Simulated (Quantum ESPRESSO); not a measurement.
# CaSe (Fm-3m): phonons against volume, part 3 of 8

Aim: how the vibrations of CaSe shift with volume, and the expansion that follows.

Experimental results on record:
- heat capacity C_P per formula unit 48.1 J/mol/K near room temperature (given in “High-Throughput Prediction of Finite-Temperature Properties using the Quasi-Harmonic Approximation”, 2016, arXiv:1603.06924)

Quantum ESPRESSO 7.5; DFT PBE, scalar-relativistic, plane waves, GBRV ultrasoft pseudopotentials.

So far. Step 2 (Probe on a coarse mesh): The start is under 1.2 GPa at this level and looks like an insulator or semiconductor on this mesh. Step 3 (Relaxation): After the last step pw.x solved the final cell once more on a basis chosen for it, which moves the energy without moving the atoms.

The database entry behind the starting cell differs from later determinations by our own check (0.1 to 0.3 % short, probably kX units), so it need not match the best structure at ambient conditions.

### 4. Self-consistent run

A tight ground state at this cell gives the energy of this member; its pressure is the stress at this cutoff, which can carry an offset from the finite basis.

Input file scf.in:

```
 &control
    calculation='scf',
    prefix='x',
    outdir='./tmp',
    pseudo_dir='./pseudo',
    tprnfor=.true.,
    tstress=.true.,
 /
 &system
    ibrav=0,
    nat=2,
    ntyp=2,
    ecutwfc=40.0,
    ecutrho=240.0,
    occupations='fixed',
    nbnd=10,
 /
 &electrons
    conv_thr=1.0d-12,
    mixing_beta=0.7,
    electron_maxstep=100,
 /
ATOMIC_SPECIES
 Ca     40.0780  Ca.upf
 Se     78.9710  Se.upf
CELL_PARAMETERS angstrom
     0.000000000    2.978605990    2.978605990
     2.978605990    0.000000000    2.978605990
     2.978605990    2.978605990    0.000000000
ATOMIC_POSITIONS crystal
 Ca     0.000000000   0.000000000   0.000000000
 Se     0.500000000   0.500000000   0.500000000
K_POINTS automatic
 8 8 8 0 0 0
```

Run with:

```bash
> OMP_NUM_THREADS=1 mpirun -n 4 pw.x -nk 4 -in scf.in > scf.out
```

The log of the run:

```text
[banner, memory and clock lines left out]
Program PWSCF v.7.5

     Message from routine setup:
     using ibrav=0 with symmetry is DISCOURAGED, use correct ibrav instead

     G-vector sticks info

     bravais-lattice index     =            0
     lattice parameter (alat)  =       7.9603  a.u.
     unit-cell volume          =     356.6693 (a.u.)^3
     number of atoms/cell      =            2
     number of atomic types    =            2
     number of electrons       =        16.00
     number of Kohn-Sham states=           10
     kinetic-energy cutoff     =      40.0000  Ry
     charge density cutoff     =     240.0000  Ry
     scf convergence threshold =      1.0E-12
     mixing beta               =       0.7000
     number of iterations used =            8  plain     mixing
     Exchange-correlation= SLA  PW   PBE  PBE
                           (   1   4   3   4   0   0   0)

     celldm(1)=   7.960254  celldm(2)=   0.000000  celldm(3)=   0.000000
     celldm(4)=   0.000000  celldm(5)=   0.000000  celldm(6)=   0.000000

     crystal axes: (cart. coord. in units of alat)
               a(1) = (   0.000000   0.707107   0.707107 )
               a(2) = (   0.707107   0.000000   0.707107 )
               a(3) = (   0.707107   0.707107   0.000000 )

     reciprocal axes: (cart. coord. in units 2 pi/alat)
               b(1) = ( -0.707107  0.707107  0.707107 )
               b(2) = (  0.707107 -0.707107  0.707107 )
               b(3) = (  0.707107  0.707107 -0.707107 )

     PseudoPot. # 1 for Ca read from file:
     ./pseudo/Ca.upf
     Pseudo is Ultrasoft + core correction, Zval = 10.0
     Using radial grid of  845 points,  6 beta functions with:
                l(1) =   0
                l(2) =   0
                l(3) =   1
                l(4) =   1
                l(5) =   2
                l(6) =   2
     Q(r) pseudized with  8 coefficients,  rinner =    1.500   1.500   1.500
                                                       1.500   1.500

     PseudoPot. # 2 for Se read from file:
     ./pseudo/Se.upf
     Pseudo is Ultrasoft + core correction, Zval =  6.0
     Using radial grid of  877 points,  6 beta functions with:
                l(1) =   0
                l(2) =   0
                l(3) =   1
                l(4) =   1
                l(5) =   2
                l(6) =   2
     Q(r) pseudized with  8 coefficients,  rinner =    1.300   1.300   1.300
                                                       1.300   1.300

     atomic species   valence    mass     pseudopotential
     Ca               10.00    40.07800     Ca( 1.00)
     Se                6.00    78.97100     Se( 1.00)

     48 Sym. Ops., with inversion, found

   Cartesian axes

     site n.     atom                  positions (alat units)
         1        Ca     tau(   1) = (   0.0000000   0.0000000   0.0000000  )
         2        Se     tau(   2) = (   0.7071068   0.7071068   0.7071068  )

     number of k points=    29
                       cart. coord. in units 2pi/alat
        k(    1) = (   0.0000000   0.0000000   0.0000000), wk =   0.0039062
        k(    2) = (   0.0883883   0.0883883  -0.0883883), wk =   0.0312500
        k(    3) = (   0.1767767   0.1767767  -0.1767767), wk =   0.0312500
        k(    4) = (   0.2651650   0.2651650  -0.2651650), wk =   0.0312500
        k(    5) = (  -0.3535534  -0.3535534   0.3535534), wk =   0.0156250
        k(    6) = (   0.1767767   0.0000000   0.0000000), wk =   0.0234375
        k(    7) = (   0.2651650   0.0883883  -0.0883883), wk =   0.0937500
        k(    8) = (   0.3535534   0.1767767  -0.1767767), wk =   0.0937500
        k(    9) = (  -0.2651650  -0.4419417   0.4419417), wk =   0.0937500
        k(   10) = (  -0.1767767  -0.3535534   0.3535534), wk =   0.0937500
        k(   11) = (  -0.0883883  -0.2651650   0.2651650), wk =   0.0937500
        k(   12) = (   0.0000000  -0.1767767   0.1767767), wk =   0.0468750
        k(   13) = (   0.3535534   0.0000000   0.0000000), wk =   0.0234375
        k(   14) = (   0.4419417   0.0883883  -0.0883883), wk =   0.0937500
        k(   15) = (  -0.1767767  -0.5303301   0.5303301), wk =   0.0937500
        k(   16) = (  -0.0883883  -0.4419417   0.4419417), wk =   0.0937500
[...]
k(   22) = (   0.3535534   0.1767767   0.0000000), wk =   0.0937500
        k(   23) = (  -0.2651650  -0.4419417   0.6187184), wk =   0.1875000
        k(   24) = (  -0.1767767  -0.3535534   0.5303301), wk =   0.0937500
        k(   25) = (  -0.1767767  -0.5303301   0.7071068), wk =   0.0937500
        k(   26) = (  -0.0883883  -0.4419417   0.6187184), wk =   0.1875000
        k(   27) = (   0.0000000  -0.3535534   0.5303301), wk =   0.0937500
        k(   28) = (  -0.7071068   0.1767767  -0.0000000), wk =   0.0468750
        k(   29) = (  -0.7071068   0.3535534   0.0000000), wk =   0.0234375

     Dense  grid:    22227 G-vectors     FFT dimensions: (  40,  40,  40)

     Smooth grid:    12051 G-vectors     FFT dimensions: (  36,  36,  36)

     Initial potential from superposition of free atoms

     starting charge      15.9945, renormalised to      16.0000
     Starting wfcs are   14 randomized atomic wfcs

     per-process dynamical memory:    35.1 Mb

     Self-consistent Calculation

     iteration #  1     ecut=    40.00 Ry     beta= 0.70
     Davidson diagonalization with overlap
     ethr =  1.00E-02,  avg # of iterations =  2.2

     Threshold (ethr) on eigenvalues was too large:
     Diagonalizing with lowered threshold

     Davidson diagonalization with overlap
     ethr =  3.21E-04,  avg # of iterations =  2.1

     total energy              =    -118.81296036 Ry
     estimated scf accuracy    <       0.04690054 Ry

     iteration #  2     ecut=    40.00 Ry     beta= 0.70
     Davidson diagonalization with overlap
     ethr =  2.93E-04,  avg # of iterations =  2.4

     total energy              =    -118.82343182 Ry
     estimated scf accuracy    <       0.00980946 Ry

     iteration #  3     ecut=    40.00 Ry     beta= 0.70
     Davidson diagonalization with overlap
     ethr =  6.13E-05,  avg # of iterations =  3.0

     total energy              =    -118.82572628 Ry
     estimated scf accuracy    <       0.00031407 Ry

     iteration #  4     ecut=    40.00 Ry     beta= 0.70
     Davidson diagonalization with overlap
     ethr =  1.96E-06,  avg # of iterations =  8.3

     total energy              =    -118.82578436 Ry
     estimated scf accuracy    <       0.00007361 Ry

     iteration #  5     ecut=    40.00 Ry     beta= 0.70
     Davidson diagonalization with overlap
     ethr =  4.60E-07,  avg # of iterations =  3.1

     total energy              =    -118.82580066 Ry
     estimated scf accuracy    <       0.00000049 Ry

     iteration #  6     ecut=    40.00 Ry     beta= 0.70
     Davidson diagonalization with overlap
     ethr =  3.03E-09,  avg # of iterations = 11.2

     total energy              =    -118.82580503 Ry
     estimated scf accuracy    <       0.00000056 Ry

     iteration #  7     ecut=    40.00 Ry     beta= 0.70
     Davidson diagonalization with overlap
     ethr =  3.03E-09,  avg # of iterations =  2.3

     total energy              =    -118.82580517 Ry
     estimated scf accuracy    <          4.3E-09 Ry

     iteration #  8     ecut=    40.00 Ry     beta= 0.70
     Davidson diagonalization with overlap
     ethr =  2.70E-11,  avg # of iterations =  6.7

     total energy              =    -118.82580518 Ry
     estimated scf accuracy    <          8.7E-10 Ry

     iteration #  9     ecut=    40.00 Ry     beta= 0.70
     Davidson diagonalization with overlap
     ethr =  5.41E-12,  avg # of iterations =  3.8

     total energy              =    -118.82580518 Ry
     estimated scf accuracy    <          1.2E-09 Ry

     iteration # 10     ecut=    40.00 Ry     beta= 0.70
     Davidson diagonalization with overlap
     ethr =  5.41E-12,  avg # of iterations =  2.6

     End of self-consistent calculation

          k = 0.0000 0.0000 0.0000 (  1471 PWs)   bands (ev):

   -34.0330 -15.0172 -15.0172 -15.0172  -5.9200   5.8047   5.8047   5.8047
     9.0360   9.5178

          k = 0.0884 0.0884-0.0884 (  1501 PWs)   bands (ev):

   -34.0321 -15.0325 -15.0182 -15.0182  -5.8326   5.0540   5.5763   5.5763
     9.3828   9.7229

          k = 0.1768 0.1768-0.1768 (  1525 PWs)   bands (ev):

   -34.0300 -15.0691 -15.0208 -15.0208  -5.6111   3.8482   5.1347   5.1347
     9.5121  10.2236

          k = 0.2652 0.2652-0.2652 (  1510 PWs)   bands (ev):

   -34.0279 -15.1050 -15.0233 -15.0233  -5.3714   2.9402   4.7837   4.7837
     9.8793  10.8757

          k =-0.3536-0.3536 0.3536 (  1502 PWs)   bands (ev):

   -34.0270 -15.1197 -15.0244 -15.0244  -5.2657   2.6048   4.6556   4.6556
    10.2850  11.2215

          k = 0.1768 0.0000 0.0000 (  1503 PWs)   bands (ev):

   -34.0318 -15.0313 -15.0215 -15.0215  -5.8088   4.8403   5.5813   5.5813
     9.1918   9.6107

          k = 0.2652 0.0884-0.0884 (  1515 PWs)   bands (ev):

   -34.0301 -15.0576 -15.0257 -15.0235  -5.6457   4.0307   5.1731   5.2733
     9.1544  10.0980

          k = 0.3536 0.1768-0.1768 (  1533 PWs)   bands (ev):

   -34.0280 -15.0913 -15.0283 -15.0273  -5.4266   3.2375   4.7105   4.9101
     9.4722  10.7961

          k =-0.2652-0.4419 0.4419 (  1518 PWs)   bands (ev):

   -34.0268 -15.1114 -15.0320 -15.0277  -5.2811   2.7926   4.4851   4.6870
    10.0760  11.1796

          k =-0.1768-0.3536 0.3536 (  1517 PWs)   bands (ev):

   -34.0271 -15.1070 -15.0346 -15.0244  -5.3092   2.8788   4.5411   4.6833
    10.1786  10.9134

          k =-0.0884-0.2652 0.2652 (  1524 PWs)   bands (ev):

   -34.0287 -15.0812 -15.0328 -15.0203  -5.4908   3.4681   4.8558   4.9007
     9.8164  10.2926

          k = 0.0000-0.1768 0.1768 (  1512 PWs)   bands (ev):

   -34.0308 -15.0501 -15.0262 -15.0177  -5.7057   4.3322   5.2627   5.3164
     9.7100   9.9249

          k = 0.3536 0.0000 0.0000 (  1523 PWs)   bands (ev):

   -34.0290 -15.0607 -15.0321 -15.0321  -5.5772   3.7460   5.2101   5.2101
     8.5616  10.1992

          k = 0.4419 0.0884-0.0884 (  1519 PWs)   bands (ev):

   -34.0274 -15.0798 -15.0381 -15.0363  -5.4425   3.4064   4.7937   4.9906
     8.6313  10.8081

          k =-0.1768-0.5303 0.5303 (  1527 PWs)   bands (ev):

   -34.0261 -15.0936 -15.0481 -15.0358  -5.3173   3.2212   4.2505   4.7668
[...]
k =-0.0884-0.4419 0.4419 (  1527 PWs)   bands (ev):

   -34.0260 -15.0940 -15.0565 -15.0309  -5.2784   3.1738   4.0562   4.6589
[...]
k = 0.0000-0.3536 0.3536 (  1522 PWs)   bands (ev):

[...]
k = 0.5303-0.0000 0.0000 (  1524 PWs)   bands (ev):

[...]
k =-0.0884-0.6187 0.6187 (  1534 PWs)   bands (ev):

[...]
k = 0.0000-0.5303 0.5303 (  1528 PWs)   bands (ev):

[...]
k =-0.7071 0.0000 0.0000 (  1524 PWs)   bands (ev):

[...]
k = 0.3536 0.1768 0.0000 (  1525 PWs)   bands (ev):

   -34.0285 -15.0745 -15.0375 -15.0253  -5.4969   3.5473   4.8773   4.9353
     9.2330  10.4237

          k =-0.2652-0.4419 0.6187 (  1525 PWs)   bands (ev):

   -34.0268 -15.0927 -15.0453 -15.0297  -5.3415   3.1833   4.4140   4.6988
     9.6849  10.9515

          k =-0.1768-0.3536 0.5303 (  1530 PWs)   bands (ev):

   -34.0261 -15.1006 -15.0470 -15.0326  -5.2750   3.0462   4.2254   4.6113
    10.2533  10.5335

          k =-0.1768-0.5303 0.7071 (  1527 PWs)   bands (ev):

   -34.0261 -15.0855 -15.0489 -15.0405  -5.3588   3.3526   4.5809   4.6686
     8.8073  10.8179

          k =-0.0884-0.4419 0.6187 (  1522 PWs)   bands (ev):

   -34.0254 -15.0834 -15.0613 -15.0428  -5.2940   3.4859   4.0289   4.5271
     9.4688  10.8958

          k = 0.0000-0.3536 0.5303 (  1529 PWs)   bands (ev):

   -34.0257 -15.0837 -15.0639 -15.0369  -5.2864   3.3971   3.9904   4.5369
    10.2936  10.3417

          k =-0.7071 0.1768-0.0000 (  1532 PWs)   bands (ev):

   -34.0251 -15.0852 -15.0537 -15.0500  -5.3258   3.4713   4.4832   4.5066
     8.6532  10.8740

          k =-0.7071 0.3536 0.0000 (  1540 PWs)   bands (ev):

   -34.0251 -15.0694 -15.0694 -15.0528  -5.2846   3.8716   3.8716   4.1790
    10.1860  10.1860

     highest occupied, lowest unoccupied level (ev):     5.8047    7.8813

!    total energy              =    -118.82580518 Ry
     estimated scf accuracy    <          2.2E-13 Ry

     The total energy is the sum of the following terms:
     one-electron contribution =     -29.74349333 Ry
     hartree contribution      =      19.63884703 Ry
     xc contribution           =     -41.71611795 Ry
     ewald contribution        =     -67.00504092 Ry

     convergence has been achieved in  10 iterations

     Forces acting on atoms (cartesian axes, Ry/au):

     atom    1 type  1   force =    -0.00000000    0.00000000   -0.00000000
     atom    2 type  2   force =     0.00000000   -0.00000000    0.00000000

     Total force =     0.000000     Total SCF correction =     0.000000

     Computing stress (Cartesian axis) and pressure

          total   stress  (Ry/bohr**3)                   (kbar)     P=        0.01
   0.00000009  -0.00000000  -0.00000000            0.01       -0.00       -0.00
  -0.00000000   0.00000009  -0.00000000           -0.00        0.01       -0.00
  -0.00000000  -0.00000000   0.00000009           -0.00       -0.00        0.01

     XML data file, charge density, pseudopotentials, collected wavefunctions
```

Run time: 4.9 s. Hardware: 4 MPI ranks of Arm Neoverse V2, shared host; 19 s of CPU time.

On a basis chosen for the relaxed cell the pressure is 0.001 GPa, small enough for phonons.

(Part 3 of 8 ends here.)

[Logs are printed without paths, hosts, clocks, repeated set-up lines and the standing remarks that a program may print on its own settings, such as how far it seeks lower states.]

[Hosts, paths, dates, database ids (printed as entryN), source tags and the programs' standing remarks are cut or masked in the printed files.]

[A step with changed settings may run another functional than the one named; its input shows which.]

[Of the runs on displaced cells, only some may be shown.]
